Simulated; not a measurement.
## Polarisability and absorbance of two-dimensional MgCl2 (model structure)

Aim: how much light one layer of MgCl2 (model structure) absorbs, and at which energies. The cell was made here by substitution or stacking, whether or not such a phase is known.

Program: an electronic-structure code. Level of theory: DFT, PBE, plane-wave PAW, default files, scalar-relativistic, independent-particle optical response without local fields. Results are calculated unless marked as measured.

This is a report of a sequence of runs, with most program output left out.

### Step 1. Set-up

The cell holds 3 atoms: 2 Cl and 1 Mg. Its edges and angles: a = 3.828 Å, b = 3.828 Å, c = 29.503 Å, α = 90.0°, β = 90.0°, γ = 60.2°. All Cd replaced by Mg in a single layer of CdCl2. Vacuum lies along c. The height across the vacuum is the one that the program set for its solve, not the one typed.

### Step 2. Relaxation

The structure was built or cut out here, so it is relaxed before any spectrum is computed.

This step: DFT, PBE, plane-wave PAW, default files, scalar-relativistic, relaxation.

input.yaml

```yaml
crystal:
  lattice:
    - [3.82796419, 0.0, 0.0]
    - [1.9011766, 3.32215699, 0.0]
    - [0.0, 0.0, 18.87396684]
  atoms:
    - { symbol: Cl, position: [0.0, 0.0, 0.57554503] }
    - { symbol: Cl, position: [0.33434183, 0.33098603, 0.42445497] }
    - { symbol: Mg, position: [0.66717091, 0.66549302, 0.5] }
  periodic: [true, true, false]
kpoints:
  mp_grid: { grid: [7, 7, 1] }
scf:
  occupations: { method: fermi_dirac, width: 0.05 }
hamiltonian:
  xc: pbe
  pseudopotentials: { kind: paw }
output:
  forces: true
  stress: true
relax:
  f_tol: 0.02
  max_steps: 50
  cell: {}
```

Command:

```sh
dft run input.yaml --threads 4 --pin off --max-ram 8192MiB --backend cpu --events-out ev --progress --plain --runs-dir out
```

The job ended after 6.8 s (4 threads of AMD EPYC 9R14 (Zen 4), shared host; peak memory 0.7 GiB).

With the open boundary the program solves in a cell lengthened to 29.5 Å along the normal; volumes below are of that cell.

The steps of the relaxation:

| step | energy less that of the first step (eV) | largest force component (eV/Å) | volume (Å³) |
| --- | --- | --- | --- |
| 1 | 0.0000 | 0.6038 | 375.20 |
| 2 | -0.0769 | 0.3244 | 367.68 |
| 3 | -0.1121 | 0.0224 | 360.04 |
| 4 | -0.1269 | 0.0165 | 348.83 |
| 5 | -0.1280 | 0.0013 | 345.35 |
| 6* | -0.1279 | 0.0012 | 345.35 |

Relaxation steps marked * repeat the geometry before them on a plane-wave basis chosen anew for their cell, so energy and pressure can jump there.

The run keeps the 2 symmetry operations that it works with, so distortions that break them were not tested.

```csv
cell as run,before,after,change
a (Å),3.828,3.676,-4.0 %
b (Å),3.828,3.676,-4.0 %
γ (°),60.22,60.01,-0.3 %
```

The atoms that moved most (Å, along periodic axes as changes of fractional coordinates times the final cell, across vacuum about the mean position):

| atom | dx | dy | dz | length |
| --- | --- | --- | --- | --- |
| Cl2 | 0.000 | 0.004 | 0.054 | 0.054 |
| Cl1 | 0.000 | -0.004 | -0.054 | 0.054 |

The relaxed structure:

```
Cl Mg
1.0
     3.67632    0.00673    0.00000
     1.83170    3.18735    0.00000
     0.00000    0.00000   29.50334
Cl Mg
2 1
Direct
  0.00047 0.99879 0.36637
  0.33387 0.33220 0.27335
  0.66717 0.66549 0.31986
```

The relaxation ends with a largest force component of 0.0012 eV/Å.

### Step 3. Ground state and bands

First the ground state: is it a metal or has it a gap?

This step: DFT, PBE, plane-wave PAW, default files, scalar-relativistic, ground state.

The cell differs from the one that the last finished run ended in (c 29.503 → 17.740 Å).

input.yaml

```yaml
crystal:
  lattice:
    - [3.676319877, 0.0067291481, 0.0]
    - [1.8317017251, 3.1873492159, 0.0]
    - [0.0, 0.0, 17.74]
  atoms:
    - { symbol: Cl, position: [0.0004710146, -0.0012090909, 0.5773531646] }
    - { symbol: Cl, position: [0.3338708121, 0.3321951243, 0.4226468354] }
    - { symbol: Mg, position: [0.6671709133, 0.6654930167, 0.5] }
kpoints:
  mp_grid: { grid: [7, 7, 1] }
  band_path:
    path:
      - [0.0, 0.0, 0.0]
      - [0.0, -0.5, 0.0]
      - [-0.33338003, -0.66664577, 0.0]
      - [-0.5, -0.5, 0.0]
      - [-0.66661997, -0.33335423, 0.0]
      - [-0.5, 0.0, 0.0]
      - [0.0, 0.0, 0.0]
    npoints: 10
scf:
  occupations: { method: fermi_dirac, width: 0.05 }
  n_extra_bands: 7
hamiltonian:
  xc: pbe
  pseudopotentials: { kind: paw }
output:
  forces: true
  stress: true
  populations: true
  write_bands: true
  write_density: true
  write_potential: true
  elf: true
  volumetric_format: npy
```

The job ended after 1.7 s (4 threads; peak memory 0.55 GiB).

Read-outs, printed or worked out from the files:

* free energy: -4088.4067 eV
* Fermi energy: -1.981 eV
* gap by band count: 5.974 eV
* electrons: 24
* symmetry operations: 2
* gap on the k-mesh: 5.974 eV
* gap on the path: 5.974 eV
* least direct gap on the path: 5.974 eV

There is a gap, 5.97 eV on the path, so no carriers' term is needed.

The electronic bands at the labelled points (eV, zero at the Fermi level; v1 is the highest filled band, c1 the lowest empty one):

```csv
point,v4,v3,v2,v1,c1,c2,c3,c4
Γ,-3.40,-3.25,-3.04,-3.04,2.94,4.17,5.08,5.08
halfway,-3.96,-3.76,-3.19,-3.14,4.26,4.96,5.61,5.98
Y,-4.05,-3.89,-3.39,-3.37,3.88,5.05,5.66,7.18
halfway,-4.57,-4.05,-3.54,-3.33,4.47,5.78,6.10,7.22
H,-5.13,-4.43,-3.43,-3.43,4.88,6.54,6.54,7.39
halfway,-4.57,-4.05,-3.54,-3.33,4.47,5.77,6.10,7.22
C,-4.05,-3.89,-3.39,-3.37,3.88,5.05,5.66,7.18
halfway,-4.57,-4.05,-3.54,-3.33,4.47,5.77,6.10,7.22
H1,-5.13,-4.43,-3.43,-3.43,4.88,6.54,6.54,7.39
halfway,-4.57,-4.05,-3.54,-3.33,4.47,5.78,6.10,7.22
X,-4.05,-3.89,-3.39,-3.37,3.88,5.05,5.66,7.18
halfway,-3.96,-3.76,-3.19,-3.14,4.26,4.96,5.61,5.98
Γ,-3.40,-3.25,-3.04,-3.04,2.94,4.17,5.08,5.08
```

Valence density in the ca plane at fractional y = 0.332, with atoms of Cl within 0.2 Å of it. It is the smooth field of the valence electrons, not physical close to the nuclei.

Values in e/Å³, 5 rows by 16 columns, each cell a mean:
```
0.0 0.0 0.0 0.0 0.0 0.0 0.1 0.1 0.2 0.3 0.0 0.0 0.0 0.0 0.0 0.0
0.0 0.0 0.0 0.0 0.0 0.0 0.2 0.2 0.1 0.2 0.0 0.0 0.0 0.0 0.0 0.0
0.0 0.0 0.0 0.0 0.0 0.1 1.1 0.9 0.1 0.0 0.0 0.0 0.0 0.0 0.0 0.0
0.0 0.0 0.0 0.0 0.0 0.1 1.2 1.0 0.1 0.0 0.0 0.0 0.0 0.0 0.0 0.0
0.0 0.0 0.0 0.0 0.0 0.0 0.5 0.4 0.1 0.1 0.0 0.0 0.0 0.0 0.0 0.0
```
Atoms in or near the plane, at fractional coordinates: Cl at (0.42, 0.33).

ELF in the ca plane at fractional y = 0.332, with atoms of Cl within 0.2 Å of it. It is the smooth field of the valence electrons, not physical close to the nuclei.

Ten even steps from '0' (0.00) to '9' (0.88), each cell a mean:
```
00000000000000001122101489874200000000000000
00000000000000000001001589875200000000000000
00000000000000013455411478763100000000000000
00000000000000257999841134421000000000000000
00000000000001479989972000000000000000000000
00000000000001489956983000000000000000000000
00000000000001489977983000000000000000000000
00000000000001368999961012210000000000000000
00000000000000135788621356642100000000000000
```
Atoms in or near the plane, at fractional coordinates: Cl at (0.42, 0.33).

### Step 4. Spectrum

With the density converged, the vertical transitions are summed over the zone.

This step: DFT, PBE, plane-wave PAW, default files, scalar-relativistic, independent-particle optical response without local fields.

input.yaml, the sections that differ from step 3:

```yaml
kpoints:
  mp_grid: { grid: [7, 7, 1] }
scf:
  occupations: { method: fixed }
output:
  optics:
    e_range: [0, 15]
    de: 0.05
    sigma: 0.15
    nscf_kmesh: { grid: [18, 18, 1] }
    bands: { spectra_wanted_up_to: 15 }
# crystal, hamiltonian: as in step 3
```

Run time: 34 s. Hardware: 4 threads; peak memory 2.2 GiB.

This step gave:

```
static polarisability along x                         : 1.049 Å
onset (0.5 % absorbance, or the direct gap if higher) : 5.974 eV
strongest absorbance peak                             : 11.12 eV
peak absorbance                                       : 19.55 %
least direct gap on the mesh                          : 5.974 eV
bands summed                                          : 45
spectra valid up to                                   : 19.55 eV
program's estimate of the k-sum error in Im epsilon   : 0.85 %
electrons in the f-sum                                : 13.10
```

The absorbance of the free sheet, E ∥ x or y has structure finer than the step of the table below, so its rows give means over 0.5 eV, whole bins alone (the curve runs from 0 to 15 eV). Peaks (eV: height): 8.40: 18.0, 9.90: 15.5, 11.10: 19.5, 13.85: 8.61.

Absorbance of the free sheet, E ∥ x or y against photon energy; means over each step:

photon energy (eV), absorbance of the free sheet, E ∥ x or y (%) and a bar:
```
      5.0        0.0 
      5.5        0.0 
      6.0        1.3 ##
      6.5        2.2 ####
      7.0        2.3 ####
      7.5        4.0 #######
      8.0       12.0 #####################
      8.5       16.3 ############################
      9.0       11.5 ####################
      9.5       12.5 ######################
     10.0       14.5 #########################
     10.5       13.5 #######################
     11.0       17.4 ##############################
     11.5       15.0 ##########################
     12.0        8.2 ##############
     12.5        7.4 #############
     13.0        7.7 #############
     13.5        6.6 ###########
     14.0        6.9 ############
     14.5        4.8 ########
```

The Im polarisability per area, E ∥ x or y has structure finer than the step of the table below, so its rows give means over 0.5 eV, whole bins alone (the curve runs from 0 to 15 eV). Peaks (eV: height): 8.35: 4.19, 9.90: 2.94, 11.10: 3.49.

Table of Im polarisability per area, E ∥ x or y by photon energy; means over each step:

```
photon energy (eV)  Im polarisability per area, E ∥ x or y (Å)
               5.0                                           0
               5.5                                     0.00109
               6.0                                       0.345
               6.5                                       0.549
               7.0                                       0.534
               7.5                                       0.868
               8.0                                        2.75
               8.5                                        3.67
               9.0                                        2.27
               9.5                                        2.37
              10.0                                        2.68
              10.5                                        2.34
              11.0                                        3.06
              11.5                                        2.47
              12.0                                        1.17
              12.5                                        1.01
              13.0                                        1.02
              13.5                                       0.825
              14.0                                       0.841
              14.5                                       0.545
```

Table of Re polarisability per area, E ∥ x or y by photon energy:

photon energy (eV), Re polarisability per area, E ∥ x or y (Å) and a bar from the least value:
```
      0.0       1.05 ###############
      0.5       1.05 ###############
      1.0       1.06 ###############
      1.5       1.08 ###############
      2.0       1.10 ###############
      2.5       1.13 ################
      3.0       1.17 ################
      3.5       1.22 ################
      4.0       1.29 ################
      4.5       1.38 #################
      5.0       1.51 ##################
      5.5       1.72 ###################
      6.0       2.21 #####################
      6.5       1.94 ####################
      7.0       2.18 #####################
      7.5       2.85 ########################
      8.0       3.96 ##############################
      8.5       0.58 #############
      9.0       0.50 ############
      9.5       0.77 ##############
     10.0      -0.01 ##########
     10.5       0.12 ##########
     11.0       0.16 ###########
     11.5      -1.94 
     12.0      -1.42 ###
     12.5      -1.04 #####
     13.0      -1.00 #####
     13.5      -0.90 #####
     14.0      -1.14 ####
     14.5      -0.90 #####
     15.0      -0.83 ######
```

### Step 5. Static response with local fields

A static field by perturbation theory: the induced potential is included, and the Born charges come with it.

This step: DFT, PBE, plane-wave PAW, default files, scalar-relativistic, static field response by perturbation theory with local fields.

input.yaml, the sections that differ from step 4:

```yaml
crystal:
  lattice:
    - [3.676319877, 0.0067291481, 0.0]
    - [1.8317017251, 3.1873492159, 0.0]
    - [0.0, 0.0, 17.74]
  atoms:
    - { symbol: Cl, position: [0.0004710146, -0.0012090909, 0.5773531646] }
    - { symbol: Cl, position: [0.3338708121, 0.3321951243, 0.4226468354] }
    - { symbol: Mg, position: [0.6671709133, 0.6654930167, 0.5] }
  periodic: [true, true, false]
dielectric: {}
# kpoints, scf, hamiltonian: as in step 4
# output: removed
```

The job ended after 12 s (4 threads; peak memory 0.93 GiB; 44 s of CPU time).

Numbers from this step:

```
static polarisability along x : 0.9043 Å
```

Polarisability per area with local fields (Å):

```
0.9043 0.0000 0.0000
0.0000 0.9043 0.0000
0.0000 0.0000 0.2968
```

Diagonal elements. Born, by row:

```csv
atom,Z*xx (e),Z*yy (e),Z*zz (e)
Cl1,-1.15,-1.15,-0.284
Cl2,-1.15,-1.15,-0.284
Mg3,2.299,2.299,0.569
```

The principal values of the polarisability per area with local fields are 0.2968, 0.9043 and 0.9043 Å.

### Step 6. Summary of results

| Item | Value |
| --- | --- |
| gap on the path | 5.97 eV |
| least direct gap on the path | 5.97 eV |
| static polarisability along x | 1.05 Å |
| onset (0.5 % absorbance, or the direct gap if higher) | 5.97 eV |
| strongest absorbance peak | 11.1 eV |
| peak absorbance | 19.6 % |
| static polarisability along x (static response with local fields) | 0.904 Å |

In words: At this level (PBE, independent particles) the MgCl2 sheet has a static in-plane polarisability of 1.05 Å (0.90 Å with local fields) and absorbs 0.0 % of green light at normal incidence. The gap on the path is direct, 5.97 eV. Lines 0.15 eV wide carry a tail of absorption under the direct gap, past the threshold already at 5.88 eV. In the base run the highest peak of the absorbance is 19.6 % of normally incident light, at 11.12 eV (E ∥ x, up to 15 eV). With local fields and the functional's kernel the static response is 0.904 against 1.05 for independent particles (-14 %). In the base spectrum excitons and phonon-assisted transitions are missing, and so are local fields; PBE gaps are as a rule too small, which pulls the onset down and the polarisability up. In the base run ε includes the program's bounded estimate of what the bands above those summed add. In the base run the cell is 17.7 Å high, and the in-plane polarisability is (ε − 1) times that height over 4π; a run in another cell uses its own height.

[Logs are printed without paths, hosts, clocks, repeated set-up lines and the standing remarks that a program may print on its own settings, such as how far it seeks lower states.]

[Hosts, paths, dates, database ids (printed as entryN), source tags and the programs' standing remarks are cut or masked in the printed files.]
